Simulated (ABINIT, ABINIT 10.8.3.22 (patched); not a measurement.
# Converging GW for NbAgO3 (Pm-3m) in ABINIT

Wanted: a converged G0W0 gap of NbAgO3 (Pm-3m), or an estimate of the limit.

Calculated with ABINIT 10.8.3.22 (patched build); LDA and many-body steps on it, plane waves.

## (1) The starting structure

The structure is cubic, space group Pm-3m (No. 221). Conventional cell: a = 4.024 Å, b = 4.024 Å, c = 4.024 Å, α = 90.00°, β = 90.00°, γ = 90.00°. Nearest to Nb lie 6 O at 2.01 Å. Nearest to Ag lie 12 O at 2.85 Å. Nearest to O lie 2 Nb at 2.01 Å. Farther neighbours and most contacts between anions are not listed.

The cell and positions are those that the Materials Project relaxed with its own functionals (PBE, PBE+U or r2SCAN), kept fixed.

## (2) Empty states on the mesh, 2×2×2 mesh, 142 bands

This step: ABINIT 10.8.3.22 (patched build); DFT, LDA, plane waves, norm-conserving pseudopotentials.

The sums over transitions need many empty states on a uniform mesh; this step solves for them.

run.abi

```
acell 3*1.0 Angstrom
rprim 
  4.023986000000 0.000000000000 0.000000000000
  0.000000000000 4.023986000000 0.000000000000
  0.000000000000 0.000000000000 4.023986000000
ntypat 3
znucl 41 47 8
natom 5
typat 1 2 3 3 3
xred 
  0.000000000000 0.000000000000 0.000000000000
  0.500000000000 0.500000000000 0.500000000000
  0.500000000000 0.000000000000 0.000000000000
  0.000000000000 0.500000000000 0.000000000000
  0.000000000000 0.000000000000 0.500000000000
pp_dirpath "pseudos"
pseudos "Nb.upf, Ag.upf, O.upf"
ecut 39
ngkpt 2 2 2
nshiftk 1
shiftk 0 0 0
kptopt 1
chksymbreak 0
iscf -2
irdden 1
istwfk *1
nband 142
nbdbuf 12
tolwfr 1e-09
nstep 60
prtvol 0
indata_prefix "in"
outdata_prefix "out"
tmpdata_prefix "tmp"
```

The run is started by

```sh
abinit run.abi > log
```

Numbers of over 12 decimals in the logs are rounded to 6 here.

What it wrote:

```text
.Version 10.8.3.22 of ABINIT. v10.8.2 released Aug 2026.

 Symmetries : space group Pm -3 m (#221); Bravais cP (primitive cubic)
[... echo of the input left out ...]
== DATASET  1 ==================================================================
-   mpi_nproc: 1, omp_nthreads: -1 (-1 if OMP is not activated)

--- !DatasetInfo
iteration_state: {dtset: 1, }
dimensions: {natom: 5, nkpt: 4, mband: 142, nsppol: 1, nspinor: 1, nspden: 1, mpw: 5137, }
cutoff_energies: {ecut:  39.0, pawecutdg:  -1.0, }
[...]
2.77790    2.81049    2.81049    2.82939    2.82939    2.82939    2.87855    2.87855
   2.87855    2.89746    2.89746    2.89746    2.97889    2.97889    2.97889    2.99970
   3.00274    3.00276    3.05434    3.05434    3.05882    3.06138
 prteigrs : prtvol=0 or 1, do not print more k-points.

== END DATASET(S) ==============================================================
================================================================================

 -outvars: echo values of variables after computation  --------
            nband         142
             nkpt           4
          spgroup         221
 [... the other variables as echoed above ...]

 Calculation completed.
```

Wall time 97 s (1 MPI rank of Arm Neoverse V1, shared host); peak memory 0.11 GiB.

This step gave:

| Item | Value |
| --- | --- |
| gap | 1.309 eV |
| k of the valence top | 0.5, 0.5, 0 |
| k of the conduction bottom | 0.5, 0, 0 |
| least direct gap | 1.513 eV |
| k points computed | 4 |
| lowest point of the top converged band, above the valence top | 70.6544 eV |

On this mesh the gap is 1.309 eV.

The density comes from a self-consistent run that is not shown.

## (3) Screening, 2×2×2 mesh, 38 bands, screening to 62.6 eV

The RPA dielectric matrix is built and inverted for each q.

This step: RPA screening on LDA, plane waves, norm-conserving pseudopotentials.

run.abi, as its differences from that of step 2:

```diff
@@ -23,10 +23,11 @@
 chksymbreak 0
-iscf -2
-irdden 1
 istwfk *1
-nband 142
-nbdbuf 12
-tolwfr 1e-09
-nstep 60
-prtvol 0
+occopt 1
+irdwfk 1
+optdriver 3
+nband 38
+ecuteps 2.3
+inclvkb 2
+awtr 1
+symchi 1
 indata_prefix "in"
```

The run is started by

```sh
abinit run.abi > log
```

What it wrote:

```text
.Version 10.8.3.22 of ABINIT. v10.8.2 released Aug 2026.

 Symmetries : space group Pm -3 m (#221); Bravais cP (primitive cubic)
[... echo of the input left out ...]
== DATASET  1 ==================================================================
-   mpi_nproc: 1, omp_nthreads: -1 (-1 if OMP is not activated)

--- !DatasetInfo
iteration_state: {dtset: 1, }
dimensions: {natom: 5, nkpt: 4, mband: 38, nsppol: 1, nspinor: 1, nspden: 1, mpw: 5137, }
cutoff_energies: {ecut:  39.0, pawecutdg:  -1.0, }
electrons: {nelect:   5.00000000E+01, charge:   0.00000000E+00, occopt:   1.00000000E+00, tsmear:   1.00000000E-02, }

 SCREENING: Calculation of the susceptibility and dielectric matrices

 Based on a program developped by R.W. Godby, V. Olevano, G. Onida, and L. Reining.
 Incorporated in ABINIT by V. Olevano, G.-M. Rignanese, and M. Torrent.
.Using double precision arithmetic ; gwpc =  8

[... cell and pseudopotentials left out ...]
--------------------------------------------------------------------------------

 ==== K-mesh for the wavefunctions ====
 Number of points in the irreducible wedge :     4
[... list of points left out ...]
 Together with 48 symmetry operations and time-reversal symmetry
 yields     8 points in the full Brillouin Zone.

 ==== Q-mesh for the screening function ====
 Number of points in the irreducible wedge :     4
[... list of points left out ...]
 Together with 48 symmetry operations and time-reversal symmetry
 yields     8 points in the full Brillouin Zone.

 setmesh: FFT mesh size selected  =    27x   27x   27
          total number of points  =        19683

 vcoul_init : cutoff-mode = AUXILIARY_FUNCTION
 q-points for optical limit:   1
     1)      0.000010    0.000020    0.000030

- screening: taking advantage of time-reversal symmetry
- Maximum band index for partially occupied states nbvw = 25
- Remaining bands to be divided among processors   nbcw = 13
- Number of bands treated by each node ~13

 Number of electrons calculated from density =   50.0000; Expected =   50.0000
 average of density, n =  0.113711
 r_s =    1.2805
 omega_plasma =   32.5280 [eV]

 calculating chi0 at frequencies [eV] :
  1    0.000000E+00    0.000000E+00
  2    0.000000E+00    3.252802E+01

--------------------------------------------------------------------------------
  q-point number  1        q = ( 0.000000, 0.000000, 0.000000) [r.l.u.]
--------------------------------------------------------------------------------
[... chi0 elements left out ...]
 For q-point:  0.000010 0.000020 0.000030
  dielectric constant =  18.1240
  dielectric constant without local fields =  18.8702

  Average fulfillment of the sum rule on Im[epsilon] for q-point    1 :     14.35  [%]
[... wings left out ...]
  q-point number  2        q = ( 0.500000, 0.000000, 0.000000) [r.l.u.]
--------------------------------------------------------------------------------
[... chi0 elements left out ...]
  Average fulfillment of the sum rule on Im[epsilon] for q-point    2 :     22.66  [%]

 [... 2 further q-points ...]
```

Wall time 8.8 s (1 MPI rank); peak memory 0.22 GiB.

Numbers from this step:

```yaml
eps_infinity_with_local_fields_on_this_mesh_along_the_program_s_q_direction: 18.12
the_same_without_local_fields: 18.87
plasma_frequency: 32.53 eV
plane_waves_in_the_screening_matrix: 81
```

Local fields lower ε∞ by 4 %. On a Γ-centred mesh this coarse the value itself is usually too large, while a short band sum pulls it down.

## (4) 38 bands, 62.6 eV

The self-energy is evaluated for the states that the input lists, and the levels follow from it, in one-shot runs by the linearised quasiparticle equation.

This step: G0W0 on LDA, plane waves, norm-conserving pseudopotentials.

run.abi, as its differences from that of step 3:

```diff
@@ -26,8 +26,19 @@
 irdwfk 1
-optdriver 3
+optdriver 4
 nband 38
+gwcalctyp 0
+ecutsigx 39
+symsigma 1
+nkptgw 3
+kptgw 
+  0.5000000000 0.5000000000 0.0000000000
+  0.5000000000 0.0000000000 0.0000000000
+  0.0000000000 0.0000000000 0.0000000000
+bdgw 
+  23 27
+  24 28
+  23 28
 ecuteps 2.3
-inclvkb 2
-awtr 1
-symchi 1
+irdscr 1
+ppmodel 1
 indata_prefix "in"
```

The run is started by

```sh
abinit run.abi > log
```

What it wrote:

```text
.Version 10.8.3.22 of ABINIT. v10.8.2 released Aug 2026.

 Symmetries : space group Pm -3 m (#221); Bravais cP (primitive cubic)
[... echo of the input left out ...]
== DATASET  1 ==================================================================
-   mpi_nproc: 1, omp_nthreads: -1 (-1 if OMP is not activated)

--- !DatasetInfo
iteration_state: {dtset: 1, }
dimensions: {natom: 5, nkpt: 4, mband: 38, nsppol: 1, nspinor: 1, nspden: 1, mpw: 5137, }
cutoff_energies: {ecut:  39.0, pawecutdg:  -1.0, }
electrons: {nelect:   5.00000000E+01, charge:   0.00000000E+00, occopt:   1.00000000E+00, tsmear:   1.00000000E-02, }

 SIGMA: Calculation of the GW corrections

 Based on a program developped by R.W. Godby, V. Olevano, G. Onida, and L. Reining.
 Incorporated in ABINIT by V. Olevano, G.-M. Rignanese, and M. Torrent.
.Using double precision arithmetic ; gwpc =  8

[... cell and pseudopotentials left out ...]
--------------------------------------------------------------------------------

 ==== K-mesh for the wavefunctions ====
 Number of points in the irreducible wedge :     4
[... list of points left out ...]
 Together with 48 symmetry operations and time-reversal symmetry
 yields     8 points in the full Brillouin Zone.

 ==== Q-mesh for screening function ====
 Number of points in the irreducible wedge :     4
[... list of points left out ...]
 Together with 48 symmetry operations and time-reversal symmetry
 yields     8 points in the full Brillouin Zone.

 vcoul_init : cutoff-mode = AUXILIARY_FUNCTION
 q-points for optical limit:   1
     1)      0.000010    0.000020    0.000030
 setmesh: FFT mesh size selected  =    45x   45x   45
          total number of points  =        91125

 Number of electrons calculated from density =   50.0000; Expected =   50.0000
 average of density, n =  0.113711
 r_s =    1.2805
 omega_plasma =   32.5280 [eV]

 === KS Band Gaps ===
  >>>> For spin  1
   Minimum direct gap =   1.5134 [eV], located at k-point      :   0.5000  0.0000  0.0000
   Fundamental gap    =   1.3087 [eV], Top of valence bands at :   0.5000  0.5000  0.0000
                                       Bottom of conduction at :   0.5000  0.0000  0.0000
 SIGMA fundamental parameters:
 PLASMON POLE MODEL  1
 number of plane-waves for SigmaX                 5137
 number of plane-waves for SigmaC and W             81
 number of plane-waves for wavefunctions          5137
 number of bands                                    38
 number of independent spin polarizations            1
 number of spinorial components                      1
 number of k-points in IBZ                           4
 number of q-points in IBZ                           4
 number of symmetry operations                      48
 number of k-points in BZ                            8
 number of q-points in BZ                            8
 number of frequencies for dSigma/dE                 9
 frequency step for dSigma/dE [eV]                0.25
 number of omega for Sigma on real axis              0
 max omega for Sigma on real axis  [eV]           0.00
 zcut for avoiding poles [eV]                     0.10

 EPSILON^-1 parameters (SCR file):
 dimension of the eps^-1 matrix on file             81
 dimension of the eps^-1 matrix used                81
 number of plane-waves for wavefunctions          5137
 number of bands                                    38
 number of q-points in IBZ                           4
 number of frequencies                               2
 number of real frequencies                          1
 number of imag frequencies                          1

 matrix elements of self-energy operator (all in [eV])

 Perturbative Calculation

--- !SelfEnergy_ee
iteration_state: {dtset: 1, }
kpoint     : [   0.500,    0.500,    0.000, ]
spin       : 1
KS_gap     :    3.797
QP_gap     :    5.425
Delta_QP_KS:    1.628
data: !SigmaeeData |
     Band     E0 <VxcDFT>   SigX SigC(E0)      Z dSigC/dE  Sig(E)    E-E0       E
       23   5.202 -23.628 -29.334   5.329   0.761  -0.314 -23.915  -0.287   4.915
       24   5.202 -23.628 -29.334   5.329   0.761  -0.314 -23.915  -0.287   4.915
       25   5.828 -21.234 -26.089   5.429   0.743  -0.346 -20.807   0.427   6.254
       26   9.625 -18.661 -12.514  -3.455   0.763  -0.310 -16.606   2.055  11.680
       27   9.625 -18.661 -12.514  -3.455   0.763  -0.310 -16.606   2.055  11.680

--- !SelfEnergy_ee
iteration_state: {dtset: 1, }
kpoint     : [   0.500,    0.000,    0.000, ]
spin       : 1
KS_gap     :    1.513
QP_gap     :    3.582
Delta_QP_KS:    2.069
data: !SigmaeeData |
     Band     E0 <VxcDFT>   SigX SigC(E0)      Z dSigC/dE  Sig(E)    E-E0       E
       24   5.623 -22.855 -28.360   5.488   0.753  -0.328 -22.868  -0.013   5.610
[...]
--- !SelfEnergy_ee
iteration_state: {dtset: 1, }
kpoint     : [   0.000,    0.000,    0.000, ]
spin       : 1
KS_gap     :    2.559
QP_gap     :    4.008
Delta_QP_KS:    1.449
data: !SigmaeeData |
     Band     E0 <VxcDFT>   SigX SigC(E0)      Z dSigC/dE  Sig(E)    E-E0       E
[...]
26   7.287 -16.852 -10.956  -3.465   0.795  -0.258 -14.920   1.932   9.220
       27   7.287 -16.852 -10.956  -3.465   0.795  -0.258 -14.920   1.932   9.220
       28   7.287 -16.852 -10.956  -3.465   0.795  -0.258 -14.920   1.932   9.220

== END DATASET(S) ==============================================================
================================================================================

 -outvars: echo values of variables after computation  --------
           etotal      0.0000000000E+00
            nband          38
             nkpt           4
          spgroup         221
 [... the other variables as echoed above ...]

 Calculation completed.
```

Wall time 7.4 s (1 MPI rank); peak memory 0.27 GiB.

Numbers from this step:

```yaml
g0w0_gap_on_the_points_computed: 2.938 eV
starting_gap_on_the_mesh: 1.309 eV
k_of_the_valence_top: 0.5, 0.5, 0
k_of_the_conduction_bottom: 0.5, 0, 0
z_at_the_valence_top: 0.743
z_at_the_conduction_bottom: 0.797
least_direct_g0w0_gap_on_the_computed_points: 3.582 eV
```

The gap on the mesh goes from 1.31 eV to 2.94 eV, a correction of +1.63 eV.

## (5) Screening, 2×2×2 mesh, 68 bands, screening to 114.3 eV

This step: RPA screening on LDA, plane waves, norm-conserving pseudopotentials.

run.abi, as its differences from that of step 4:

```diff
@@ -26,19 +26,8 @@
 irdwfk 1
-optdriver 4
-nband 38
-gwcalctyp 0
-ecutsigx 39
-symsigma 1
-nkptgw 3
-kptgw 
-  0.5000000000 0.5000000000 0.0000000000
-  0.5000000000 0.0000000000 0.0000000000
-  0.0000000000 0.0000000000 0.0000000000
-bdgw 
-  23 27
-  24 28
-  23 28
-ecuteps 2.3
-irdscr 1
-ppmodel 1
+optdriver 3
+nband 68
+ecuteps 4.2
+inclvkb 2
+awtr 1
+symchi 1
 indata_prefix "in"
```

The run is started by

```sh
abinit run.abi > log
```

What it wrote:

```text
.Version 10.8.3.22 of ABINIT. v10.8.2 released Aug 2026.

 Symmetries : space group Pm -3 m (#221); Bravais cP (primitive cubic)
[... echo of the input left out ...]
== DATASET  1 ==================================================================
-   mpi_nproc: 1, omp_nthreads: -1 (-1 if OMP is not activated)

--- !DatasetInfo
iteration_state: {dtset: 1, }
dimensions: {natom: 5, nkpt: 4, mband: 68, nsppol: 1, nspinor: 1, nspden: 1, mpw: 5137, }
cutoff_energies: {ecut:  39.0, pawecutdg:  -1.0, }
electrons: {nelect:   5.00000000E+01, charge:   0.00000000E+00, occopt:   1.00000000E+00, tsmear:   1.00000000E-02, }

 SCREENING: Calculation of the susceptibility and dielectric matrices

 Based on a program developped by R.W. Godby, V. Olevano, G. Onida, and L. Reining.
 Incorporated in ABINIT by V. Olevano, G.-M. Rignanese, and M. Torrent.
.Using double precision arithmetic ; gwpc =  8

[... cell and pseudopotentials left out ...]
--------------------------------------------------------------------------------

 ==== K-mesh for the wavefunctions ====
 Number of points in the irreducible wedge :     4
[... list of points left out ...]
 Together with 48 symmetry operations and time-reversal symmetry
 yields     8 points in the full Brillouin Zone.

 ==== Q-mesh for the screening function ====
 Number of points in the irreducible wedge :     4
[... list of points left out ...]
 Together with 48 symmetry operations and time-reversal symmetry
 yields     8 points in the full Brillouin Zone.

 setmesh: FFT mesh size selected  =    30x   30x   30
          total number of points  =        27000

 vcoul_init : cutoff-mode = AUXILIARY_FUNCTION
 q-points for optical limit:   1
     1)      0.000010    0.000020    0.000030

- screening: taking advantage of time-reversal symmetry
- Maximum band index for partially occupied states nbvw = 25
- Remaining bands to be divided among processors   nbcw = 43
- Number of bands treated by each node ~43

 Number of electrons calculated from density =   50.0000; Expected =   50.0000
 average of density, n =  0.113711
 r_s =    1.2805
 omega_plasma =   32.5280 [eV]

 calculating chi0 at frequencies [eV] :
  1    0.000000E+00    0.000000E+00
  2    0.000000E+00    3.252802E+01

--------------------------------------------------------------------------------
  q-point number  1        q = ( 0.000000, 0.000000, 0.000000) [r.l.u.]
--------------------------------------------------------------------------------
[... chi0 elements left out ...]
 For q-point:  0.000010 0.000020 0.000030
  dielectric constant =  18.3047
  dielectric constant without local fields =  19.2326

  Average fulfillment of the sum rule on Im[epsilon] for q-point    1 :     35.82  [%]
[... wings left out ...]
  q-point number  2        q = ( 0.500000, 0.000000, 0.000000) [r.l.u.]
--------------------------------------------------------------------------------
[... chi0 elements left out ...]
  Average fulfillment of the sum rule on Im[epsilon] for q-point    2 :     45.81  [%]

 [... 2 further q-points ...]
```

Run time: 24 s. Hardware: 1 MPI rank; peak memory 0.23 GiB.

This step gave:

| Item | Value |
| --- | --- |
| ε∞ with local fields, on this mesh, along the program's q direction | 18.30 |
| the same without local fields | 19.23 |
| plasma frequency | 32.53 eV |
| plane waves in the screening matrix | 179 |

[end of part 1 of 2]

[Paths, hosts, dates, memory and timing lines, banners, echoed tables and standing remarks are left out of the program output.]

[Logs are printed without paths, hosts, clocks, repeated set-up lines and the standing remarks that a program may print on its own settings, such as how far it seeks lower states.]

[Runs of the session that timed out or met a known fault of the program may be left out.]

[Hosts, paths, dates, database ids (printed as entryN), source tags and the programs' standing remarks are cut or masked in the printed files.]

[G0W0 gaps are taken among the corrected bands and points alone; a level outside them can change the order at an edge.]

[Where the unnamed code stands beside ABINIT at settings called matched, ABINIT's density can come from a denser mesh and the files from another edition; pairs whose starting gaps differed by over 0.03 eV were left out, so agreement reads better than it is.]
